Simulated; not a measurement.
**Yb (Fm-3m): phonons against volume**

Aim: how the vibrations of Yb shift with volume, and the expansion that follows.

Program: an electronic-structure code. Level of theory: DFT PBE, scalar-relativistic, plane waves, PAW. Results are calculated unless marked as measured.

**1. The structure**

Symmetry: Fm-3m, No. 225, cubic system. Conventional cell: a = 5.486 Å, b = 5.486 Å, c = 5.486 Å, α = 90.00°, β = 90.00°, γ = 90.00°. Nearest to Yb lie 12 Yb at 3.88 Å.

**2. A first coarse run**

Before spending time, one coarse run tells the gap and the pressure of the starting cell.

input.yaml

```yaml
crystal:
  lattice:
    - [0.0, 2.7431, 2.7431]
    - [2.7431, 0.0, 2.7431]
    - [2.7431, 2.7431, 0.0]
  atoms:
    - { symbol: Yb, position: [0.0, 0.0, 0.0] }
kpoints:
  mp_grid: { grid: [6, 6, 6] }
hamiltonian:
  xc: pbe
scf:
  occupations: { method: gaussian, width: 0.1 }
output:
  forces: true
  stress: true
  eigenvalues: true
```

Run with:

```sh
$ dft run input.yaml --threads 4 --pin off --max-ram 8192MiB --backend cpu --events-out ev --progress --plain --runs-dir out
```

Numbers of over 12 decimals in the logs are rounded to 6 here.

Log:

```text
Engine: dft, aarch64-unknown-linux-gnu
Pseudopotentials: kind: paw
Pseudopotential: Yb, paw, valence charge 24, recommended cutoff 420 eV (normal), Yb.paw
Functional definition: PBE
  parameter kappa = 0.804
  parameter beta = 0.066725
  exchange = pbe_x(kappa = kappa, mu = beta*pi^2/3)
  correlation = pbe_c(beta = beta)
Crystal: 1 atoms, lattice volume = 41.281 Å³
Basis set: ecut = 420 eV, 869 PW (Γ), exchange–correlation on 54×54×54 points (8 copies of the dense FFT grid, shifted against one another)
Bands: 16, of which v1, the nominal top of the filled ones, is band 12 counted from 1 (11 counted from 0)
Symmetry: 48 space group operations
Space group: Fm-3m (ITA 225), of the structure as read, at distance tolerance 3.5e-5 Å
k-points: 16 of 216
Non-local potential: Yb, projectors of the file, l = 0: 3, l = 1: 2, l = 2: 2, l = 3: 3
PAW form: soft (Blöchl's): semilocal exchange-correlation on the pseudo side does not see the compensation charge
PAW one-centre angular grid: Yb, 590 points (default); XC on 64 Gauss nodes
Initial density: superposition of atomic densities (neutral atoms: chi_scale 0, normalization atom), corrected by the library's trained network
Initial wavefunctions: pseudopotential atomic-orbital guess
Functional: x = pbe(κ = 0.804, μ = 0.219515), c = pbe(β = 0.066725)
SCF iter   1: F=—  HF=-13794.979781 eV  |F-HF|=—  |Δ(HF+E_count)|=         —  Δρ=9.33e-3  dr2=3.32e-2  ethr=1.77e-3  ⟨swp⟩=5.4  Hψ=1215  notcnv=0
preconditioner: auto → none  [insulator: Δε(μ)=0.134 eV  Ē_g=9.710 eV  σ=0.100 eV  W_gap=0.66  n_scr=14 (ndim 8)  ℏωp=27.1 eV  f_vac=0.000  D(μ)=1.65/eV (n_scr^D=14)  ε∞_Penn≈8.8]
SCF iter   2: F=—  HF=-13794.967590 eV  |F-HF|=—  |Δ(HF+E_count)|=   1.22e-2  Δρ=2.90e-3  dr2=3.42e-3  ethr=1.39e-4  ⟨swp⟩=2.1  Hψ=597  notcnv=0
SCF iter   3: F=—  HF=-13794.965482 eV  |F-HF|=—  |Δ(HF+E_count)|=   2.11e-3  Δρ=1.01e-3  dr2=3.73e-4  ethr=1.43e-5  ⟨swp⟩=1.9  Hψ=418  notcnv=0
SCF iter   4: F=—  HF=-13794.965182 eV  |F-HF|=—  |Δ(HF+E_count)|=   3.00e-4  Δρ=1.20e-4  dr2=5.51e-6  ethr=1.55e-6  ⟨swp⟩=1.4  Hψ=269  notcnv=0
SCF iter   5: F=—  HF=-13794.965176 eV  |F-HF|=—  |Δ(HF+E_count)|=   6.28e-6  Δρ=3.64e-5  dr2=4.88e-7  ethr=2.30e-8  ⟨swp⟩=2.4  Hψ=488  notcnv=0
SCF iter   6: F=—  HF=-13794.965176 eV  |F-HF|=—  |Δ(HF+E_count)|=   2.15e-7  Δρ=1.42e-5  dr2=7.35e-8  ethr=4.17e-10  ⟨swp⟩=9.9  Hψ=1766  notcnv=0
SCF iter   7: F=-13794.965176 eV  HF=-13794.965176 eV  |F-HF|=1.33e-9  |Δ(HF+E_count)|=   5.38e-8  Δρ=1.16e-6  dr2=4.41e-10  ethr=3.06e-10  ⟨swp⟩=5.2  Hψ=1050  notcnv=0
SCF 1 converged in 7 iterations: F = -13794.965176 eV  dr2 = 4.41e-10
  greatest PAW one-centre occupation: 0.997 electrons in one spin orbital (limit 2), on the Yb atom at site 0 (counted from 0), in its partial waves of l = 0
SCF converged after 7 iterations
Free energy (F): -13794.965176 eV
Harris-Foulkes:  -13794.965176 eV  (|F-HF|=1.33e-9)
Internal energy: -13794.954999 eV  (E = F + TS)
E sigma→0 (E₀):  -13794.960087 eV
Entropy (-TS):   -0.010177 eV (-10.177 meV/atom)
Fermi energy:    9.018611 eV
--- Per-component energies (eV) ---
  E_band       = -39.396250
  E_kinetic    = 350.716244
  E_local      = -6576.645472  (includes V_loc(G=0)·N_el)
  E_nonlocal   = 554.634439
  E_hartree    = 2859.874564
  E_xc         = -161.459246
  E_vxc        = -200.878188  (∫ρ·V_xc dr)
  E_paw        = -7356.312003  (= ΣΔE_a)
  E_vpaw       = 113.029829  (= ΣTr[D̂ρ^β])
  E_aug_tail   = 0.000003  (compensation charges beyond the density's cutoff)
  E_ewald      = -3465.763528
  E_smearing   = -0.010177  (= −TS)
  E_closure    = -0.000000  (closes the sum)
  Σ components = -13794.965176   (vs F -13794.965176, Δ=0.00e0)
--- Forces (eV/Å), atoms counted from 1 ---
  atom   1  Yb    -0.00000000    -0.00000000     0.00000000
  max |Σ_I F_I| component: 3.08e-32 eV/Å
--- Stress (GPa, compression-positive) ---
       -2.137538      -0.000000       0.000000
       -0.000000      -2.137538       0.000000
        0.000000      -0.000000      -2.137538
  P = ⅓ Tr σ = -2.1375 GPa (-21.375 kbar)
--- Band table (eV; the first three rows and the last of 16) ---
  k-point 0: bands = [... 8 lower, 8.6708, 8.7437, 8.7437, 8.7437, 11.8091, 11.8091, 11.8091, 13.6595]
  k-point 1: bands = [... 8 lower, 8.6819, 8.7207, 8.7207, 8.7444, 11.1276, 12.0162, 12.0162, 13.4570]
  k-point 2: bands = [... 8 lower, 8.6765, 8.7164, 8.7164, 8.7458, 9.9674, 11.8437, 11.8437, 14.1267]
  k-point 15: bands = [... 8 lower, 8.6745, 8.7023, 8.7162, 8.8744, 9.5509, 10.0379, 12.1433, 15.2277]
```

Elapsed: 1 s, on 4 threads of Arm Neoverse V1, shared host; peak memory 0.29 GiB.

Numbers from this step:

* pressure: -2.138 GPa
* volume per atom: 41.28 Å³
* gap on the k-mesh: 0.1024 eV

The start is under -2.1 GPa at this level and looks like an insulator or semiconductor on this mesh.

**3. Finding the static equilibrium**

The vibrations must be taken about the equilibrium of this functional, not about the starting cell, so the structure is relaxed.

input.yaml, the sections that differ from step 2:

```yaml
kpoints:
  mp_grid: { grid: [12, 12, 12] }
scf:
  occupations: { method: gaussian, width: 0.01 }
relax:
  adjacent_minimum: "off"
  f_tol: 0.005
  max_steps: 80
  cell: { stress_tol: 0.05 }
# crystal, hamiltonian, output: as in step 2
```

Log:

```text
[...]
Crystal: 1 atoms, lattice volume = 41.281 Å³
Basis set: ecut = 420 eV, 869 PW (Γ), exchange–correlation on 54×54×54 points (8 copies of the dense FFT grid, shifted against one another)
Bands: 16, of which v1, the nominal top of the filled ones, is band 12 counted from 1 (11 counted from 0)
Symmetry: 48 space group operations
[...]
k-points: 72 of 1728
[...]
SCF iter   1: F=—  HF=-13794.999169 eV  |F-HF|=—  |Δ(HF+E_count)|=         —  Δρ=1.10e-2  dr2=4.39e-2  ethr=1.77e-3  ⟨swp⟩=5.2  Hψ=5954  notcnv=0
[...]
SCF iter   7: F=-13794.982763 eV  HF=-13794.982763 eV  |F-HF|=3.53e-9  |Δ(HF+E_count)|=   2.60e-8  Δρ=1.90e-6  dr2=9.93e-10  ethr=2.99e-10  ⟨swp⟩=5.0  Hψ=4658  notcnv=0
SCF 1 converged in 7 iterations: F = -13794.982763 eV  dr2 = 9.93e-10
[...]
relax step   1: F+E_penalty+E_count = -13794.98276252 eV  Δ(F+E_penalty+E_count) = +0.000e0 eV  max|allowed force component| = 0.000e0 eV/Å  Δτ_max = 0.0000 Å  P = -2.232 GPa  Ω = 41.281 Å³  (7 SCF iters, dr2 threshold 1.00e-7 eV, accepted)
Crystal: 1 atoms, lattice volume = 38.998 Å³
Basis set: ecut = 420 eV, 749 PW (Γ), exchange–correlation on 54×54×54 points (8 copies of the dense FFT grid, shifted against one another)
[...]
iter 1 solved again at ethr=9.80e-5 eV; its pass at ethr=3.10e-3 eV (dr2=2.35e-2 eV) is discarded
[...]
SCF iter   6: F=-13795.010359 eV  HF=-13795.010359 eV  |F-HF|=3.02e-10  |Δ(HF+E_count)|=   6.64e-9  Δρ=1.23e-6  dr2=4.95e-10  ethr=2.03e-11  ⟨swp⟩=3.6  Hψ=5396  notcnv=0
SCF 2 converged in 6 iterations: F = -13795.010359 eV  dr2 = 4.95e-10
relax step   2: F+E_penalty+E_count = -13795.01035850 eV  Δ(F+E_penalty+E_count) = -2.760e-2 eV  max|allowed force component| = 0.000e0 eV/Å  Δτ_max = 0.0000 Å  P = -1.501 GPa  Ω = 38.998 Å³  energy of the carried Pulay correction = +7.310e-4 eV  (6 SCF iters, dr2 threshold 1.00e-7 eV, accepted)
Crystal: 1 atoms, lattice volume = 35.027 Å³
Basis set: ecut = 420 eV, 701 PW (Γ), exchange–correlation on 54×54×54 points (8 copies of the dense FFT grid, shifted against one another)
[...]
SCF iter   7: F=-13795.027422 eV  HF=-13795.027422 eV  |F-HF|=1.71e-9  |Δ(HF+E_count)|=   2.42e-8  Δρ=2.20e-6  dr2=1.29e-9  ethr=2.08e-11  ⟨swp⟩=5.2  Hψ=4624  notcnv=0
SCF 3 converged in 7 iterations: F = -13795.027422 eV  dr2 = 1.29e-9
relax step   3: F+E_penalty+E_count = -13795.02742161 eV  Δ(F+E_penalty+E_count) = -1.706e-2 eV  max|allowed force component| = 0.000e0 eV/Å  Δτ_max = 0.0000 Å  P = +0.409 GPa  Ω = 35.027 Å³  energy of the carried Pulay correction = +2.189e-3 eV  (7 SCF iters, dr2 threshold 1.00e-7 eV, accepted)
[...]
relax step   4: F+E_penalty+E_count = -13795.02796394 eV  Δ(F+E_penalty+E_count) = -5.423e-4 eV  max|allowed force component| = 0.000e0 eV/Å  Δτ_max = 0.0000 Å  P = -0.052 GPa  Ω = 35.807 Å³  energy of the carried Pulay correction = +1.881e-3 eV  (6 SCF iters, dr2 threshold 1.00e-7 eV, accepted)
[...]
relax step   5: F+E_penalty+E_count = -13795.02801229 eV  Δ(F+E_penalty+E_count) = -4.835e-5 eV  max|allowed force component| = 0.000e0 eV/Å  Δτ_max = 0.0000 Å  P = -0.004 GPa  Ω = 35.721 Å³  energy of the carried Pulay correction = +1.914e-3 eV  (6 SCF iters, dr2 threshold 6.81e-9 eV, accepted)
[...]
relax step   6: F+E_penalty+E_count = -13795.02689610 eV  Δ(F+E_penalty+E_count) = +1.116e-3 eV  max|allowed force component| = 0.000e0 eV/Å  Δτ_max = 0.0000 Å  P = -0.050 GPa  Ω = 35.721 Å³  stress off target by 5.02e-2 GPa  SCF on the basis re-selected at this cell (its energy is not comparable with the rows above)  (6 SCF iters)
[...]
relax step   7: F+E_penalty+E_count = -13795.02693597 eV  Δ(F+E_penalty+E_count) = -3.986e-5 eV  max|allowed force component| = 0.000e0 eV/Å  Δτ_max = 0.0000 Å  P = +0.000 GPa  Ω = 35.632 Å³  energy of the carried Pulay correction = +2.605e-5 eV  (6 SCF iters, dr2 threshold 6.30e-9 eV, accepted)
[...]
SCF iter   1: F=—  HF=-13795.026909 eV  |F-HF|=—  |Δ(HF+E_count)|=         —  Δρ=4.03e-6  dr2=1.73e-9  ethr=9.29e-8  ⟨swp⟩=4.3  Hψ=10006  notcnv=0
eigensolver tolerance schedule: the retry pair's looser diagonalisation over-reported the residual by 12910.39 of it (diagonalisation noise at 0.63 of the residual, at the tolerance the schedule requests for it); recorded, not acted on — ethr = c·dr2/N_el stays at c = 1.0e-1
[...]
SCF iter   2: F=—  HF=-13795.026910 eV  |F-HF|=—  |Δ(HF+E_count)|=   7.65e-7  Δρ=3.70e-6  dr2=2.83e-9  ethr=7.19e-12  ⟨swp⟩=3.9  Hψ=3374  notcnv=0
[...]
SCF iter   6: F=-13795.026910 eV  HF=-13795.026910 eV  |F-HF|=5.46e-12  |Δ(HF+E_count)|=  9.09e-12  Δρ=1.11e-7  dr2=2.75e-12  ethr=1.00e-12  ⟨swp⟩=5.9  Hψ=5326  notcnv=0
SCF 8 converged in 6 iterations: F = -13795.026910 eV  dr2 = 2.75e-12
relax step   8: F+E_penalty+E_count = -13795.02690995 eV  Δ(F+E_penalty+E_count) = +2.601e-5 eV  max|allowed force component| = 0.000e0 eV/Å  Δτ_max = 0.0000 Å  P = -0.000 GPa  Ω = 35.632 Å³  stress off target by 2.31e-4 GPa  SCF on the basis re-selected at this cell (its energy is not comparable with the rows above)  (6 SCF iters)
[...]
SCF converged after 6 iterations
Free energy (F): -13795.026910 eV
[...]
Internal energy: -13795.026908 eV  (E = F + TS)
E sigma→0 (E₀):  -13795.026909 eV
Entropy (-TS):   -0.000002 eV (-0.002 meV/atom)
Fermi energy:    10.789173 eV
[...]
--- Stress (GPa, compression-positive) ---
       -0.000231       0.000000       0.000000
        0.000000      -0.000231       0.000000
        0.000000       0.000000      -0.000231
  P = ⅓ Tr σ = -0.0002 GPa (-0.002 kbar)
--- Band table (eV; the first three rows and the last of 72) ---
  k-point 0: bands = [... 8 lower, 10.3870, 10.4829, 10.4829, 10.4829, 13.6498, 13.6498, 13.6498, 15.8036]
  k-point 1: bands = [... 8 lower, 10.3910, 10.4736, 10.4736, 10.4831, 13.4300, 13.7332, 13.7332, 15.7017]
  k-point 2: bands = [... 8 lower, 10.4015, 10.4514, 10.4514, 10.4838, 12.9110, 13.8947, 13.8947, 15.5614]
  k-point 71: bands = [... 8 lower, 10.4083, 10.4083, 10.4435, 10.7721, 11.5713, 11.5713, 13.6396, 17.8598]
--- Relaxed structure (6 steps of the walk, 6 accepted, 2 SCFs on fresh bases) ---
  F+E_penalty+E_count = -13795.02690995 eV   max|allowed force component| = 0.000e0 eV/Å   (the final SCF, on the basis selected at the relaxed cell)
  cell:  # Å, volume = 35.6324 Å³
    - [0, 2.611792, 2.611792]
    - [2.611792, 0, 2.611792]
    - [2.611792, 2.611792, 0]
  atoms:
    - { symbol: Yb, position: [0.0, 0.0, 0.0] }
```

Elapsed: 7.5 s, on 4 threads; peak memory 0.36 GiB; 26 s of CPU time.

The steps of the relaxation:

```
step  energy less that of the first step (eV)  largest force component (eV/Å)  pressure (GPa)  volume (Å³)
   1                                   0.0000                          0.0000           -2.23        41.28
   2                                  -0.0276                          0.0000           -1.50        39.00
   3                                  -0.0447                          0.0000            0.41        35.03
   4                                  -0.0452                          0.0000           -0.05        35.81
   5                                  -0.0452                          0.0000            0.00        35.72
  6*                                  -0.0441                          0.0000           -0.05        35.72
   7                                  -0.0442                          0.0000            0.00        35.63
  8*                                  -0.0441                          0.0000            0.00        35.63
```

Relaxation steps marked * repeat the geometry before them on a plane-wave basis chosen anew for their cell, so energy and pressure can jump there.

```
conventional cell, symmetrised  before  after   change
                         a (Å)   5.486  5.224   -4.8 %
                         b (Å)   5.486  5.224   -4.8 %
                         c (Å)   5.486  5.224   -4.8 %
              volume (Å³/atom)   41.28  35.63  -13.7 %
```

Final coordinates:

```
Yb
1.0
     0.00000    2.61179    2.61179
     2.61179    0.00000    2.61179
     2.61179    2.61179    0.00000
Yb
1
Direct
  0.00000 0.00000 0.00000
```

This step gave:

```
pressure          : -2.31e-4 GPa
volume per atom   : 35.63 Å³
gap on the k-mesh : 0.03747 eV
```

The relaxation ends with a pressure of 0.00 GPa.

**4. A second relaxation**

The relaxation is run once more from where the first one ended, as the script does after a large change of volume or of the gap, with mesh and occupations reviewed.

input.yaml, the sections that differ from step 3:

```yaml
crystal:
  lattice:
    - [0.0, 2.6117915783, 2.6117915783]
    - [2.6117915783, 0.0, 2.6117915783]
    - [2.6117915783, 2.6117915783, 0.0]
  atoms:
    - { symbol: Yb, position: [0.0, 0.0, 0.0] }
kpoints:
  mp_grid: { grid: [14, 14, 14] }
scf:
  occupations: { method: gaussian, width: 0.1 }
# hamiltonian, output, relax: as in step 3
```

Log:

```text
[...]
Crystal: 1 atoms, lattice volume = 35.632 Å³
Basis set: ecut = 420 eV, 725 PW (Γ), exchange–correlation on 50×50×50 points (8 copies of the dense FFT grid, shifted against one another)
Bands: 16, of which v1, the nominal top of the filled ones, is band 12 counted from 1 (11 counted from 0)
Symmetry: 48 space group operations
[...]
k-points: 104 of 2744
[...]
k-point 103: bands = [... 8 lower, 10.3948, 10.4067, 10.4361, 10.7123, 11.3986, 11.7522, 13.7906, 17.8561]
--- Relaxed structure (1 steps of the walk, 1 accepted, 1 SCFs on fresh bases) ---
[...]
cell:  # Å, volume = 35.6324 Å³
    - [0.0, 2.6117915783, 2.6117915783]
    - [2.6117915783, 0.0, 2.6117915783]
    - [2.6117915783, 2.6117915783, 0.0]
  atoms:
    - { symbol: Yb, position: [0.0, 0.0, 0.0] }
[key lines of the parts left out:]
SCF converged after 7 iterations
Free energy (F): -13795.028504 eV
Fermi energy:    10.784049 eV
P = ⅓ Tr σ = -0.0122 GPa (-0.122 kbar)
```

Wall time 2.8 s (4 threads); peak memory 0.37 GiB.

Little changed from the start: no atom moved by 0.005 Å and no cell edge by 0.1 %.

This step gave:

```
pressure          : -0.01225 GPa
gap on the k-mesh : 0.02343 eV
```

**5. Tight relaxation**

The relaxation is repeated with tighter thresholds on force and stress, since phonons are sensitive to what is left; a change of mesh or smearing in the input moves the cell too.

input.yaml, the sections that differ from step 4:

```yaml
kpoints:
  mp_grid: { grid: [16, 16, 16] }
relax:
  adjacent_minimum: "off"
  f_tol: 0.001
  max_steps: 60
  cell: { stress_tol: 0.01 }
# crystal, hamiltonian, scf, output: as in step 4
```

Log:

```text
[...]
Crystal: 1 atoms, lattice volume = 35.632 Å³
Basis set: ecut = 420 eV, 725 PW (Γ), exchange–correlation on 50×50×50 points (8 copies of the dense FFT grid, shifted against one another)
Bands: 16, of which v1, the nominal top of the filled ones, is band 12 counted from 1 (11 counted from 0)
Symmetry: 48 space group operations
[...]
k-points: 145 of 4096
[...]
k-point 144: bands = [... 8 lower, 10.4011, 10.4011, 10.4371, 10.7694, 11.5700, 11.5700, 13.6385, 17.8571]
--- Relaxed structure (1 steps of the walk, 1 accepted, 1 SCFs on fresh bases) ---
[...]
cell:  # Å, volume = 35.6324 Å³
    - [0.0, 2.6117915783, 2.6117915783]
    - [2.6117915783, 0.0, 2.6117915783]
    - [2.6117915783, 2.6117915783, 0.0]
  atoms:
    - { symbol: Yb, position: [0.0, 0.0, 0.0] }
[key lines of the parts left out:]
SCF converged after 8 iterations
Free energy (F): -13795.028869 eV
Fermi energy:    10.781664 eV
P = ⅓ Tr σ = -0.0002 GPa (-0.002 kbar)
```

Run time: 3.8 s. Hardware: 4 threads; peak memory 0.39 GiB; 13 s of CPU time.

Little changed from the start: no atom moved by 0.005 Å and no cell edge by 0.1 %.

Numbers from this step:

* pressure: -2.33e-4 GPa
* gap on the k-mesh: 0 eV

The residual pressure is -2.3e-4 GPa, small enough for phonons.

(Continued in part 2 of 4.)

[Logs are printed without paths, hosts, clocks, repeated set-up lines and the standing remarks that a program may print on its own settings, such as how far it seeks lower states.]

[Hosts, paths, dates, database ids (printed as entryN), source tags and the programs' standing remarks are cut or masked in the printed files.]

[A step with changed settings may run another functional than the one named; its input shows which.]

[Pressures of single members of a volume series are the stress at the run's cutoff; with an incomplete basis they can lie off −dE/dV of the same runs, and they are not shown converged.]
